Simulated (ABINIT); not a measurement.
Related calculations, starting from BN (Qingsongite).

Symmetry: F-43m, No. 216, cubic system. Conventional cell: a = 3.615 Å, b = 3.615 Å, c = 3.615 Å, α = 90.00°, β = 90.00°, γ = 90.00°. B has 4 N at 1.57 Å nearest. N has 4 B at 1.57 Å nearest. Farther neighbours and most contacts between anions are not listed.

```
B N
1.0
     0.00000    1.80750    1.80750
     1.80750    0.00000    1.80750
     1.80750    1.80750    0.00000
B N
1 1
Direct
  0.00000 0.00000 0.00000
  0.25000 0.25000 0.25000
```

The cell and positions come from the Crystallography Open Database and are kept as given unless a step says otherwise.

One G0W0 run on LDA (8×8×8 mesh, 68 bands, screening to 244.9 eV, Godby-Needs plasmon pole) corrected all points of the mesh. The rows give the lowest empty level at some of them and its correction, each set counted from its own valence top. Program: ABINIT 10.8.3.

| k point | LDA level (eV) | correction (eV) |
| --- | --- | --- |
| (0.500, 0.500, 0.000) | 4.42 | 1.789 |
| (-0.375, 0.500, 0.125) | 6.466 | 1.931 |
| (0.500, 0.375, 0.125) | 7.102 | 1.972 |
| Γ | 8.748 | 2.195 |
| (-0.250, 0.375, 0.125) | 9.274 | 2.151 |
| (-0.125, 0.125, 0.000) | 9.582 | 2.262 |
| (0.500, 0.000, 0.000) | 10.27 | 1.848 |

Question: Fit the values against the LDA level by a straight line and predict the withheld point, (-0.375, 0.375, 0.125) (LDA level = 8.256). How good is the prediction?

Least squares: the means are x = 7.979 and y = 2.021 eV; Σ(x − x̄)(y − ȳ) = 1.298 and Σ(x − x̄)² = 25.79, so the slope is 0.05035.

correction: 1.619 +0.0503 x eV, with an r.m.s. residual of 0.139 eV. It predicts 2.035 eV; the run gave 2.063 eV, a miss of +0.028 eV, 6 % of the range of the series. The miss is well under the scatter of the fit, which is partly luck.

A rigid shift has slope zero. Here the lowest empty band is stretched by 5.0 %, and over these points the correction spans 0.47 eV. The scatter about the line shows that the correction follows the character of each state, not its energy alone.

Limits: not at the basis limit.

Measured cost of this study's runs, whether or not they are used above (ABINIT, LDA, BN, 2 atoms, cutoff 36 Ha), all on 4 MPI ranks of Arm Neoverse N1, shared host:

| run | k-mesh | bands | screening cutoff | frequencies | wall time |
| --- | --- | --- | --- | --- | --- |
| SCF | 10×10×10 | – | – | – | 7.1 s |
| states at fixed density | 8×8×8 | 76 | – | – | 13 s |
| screening | 8×8×8 | 68 | 9 Ha | plasmon pole | 89 s |
| G0W0 self-energy | 8×8×8 | 68 | 9 Ha | plasmon pole | 16 min |

Each time is that of one step. Some steps read the files of earlier runs, which need not all be listed here.

[Paths, hosts, dates, memory and timing lines, banners, echoed tables and standing remarks are left out of the program output.]

[Logs are printed without paths, hosts, clocks, repeated set-up lines and the standing remarks that a program may print on its own settings, such as how far it seeks lower states.]

[Runs of the session that timed out or met a known fault of the program may be left out.]

[Hosts, paths, dates, database ids (printed as entryN), source tags and the programs' standing remarks are cut or masked in the printed files.]

[G0W0 gaps are taken among the corrected bands and points alone; a level outside them can change the order at an edge.]

[Where the unnamed code stands beside ABINIT at settings called matched, ABINIT's density can come from a denser mesh and the files from another edition; pairs whose starting gaps differed by over 0.03 eV were left out, so agreement reads better than it is.]
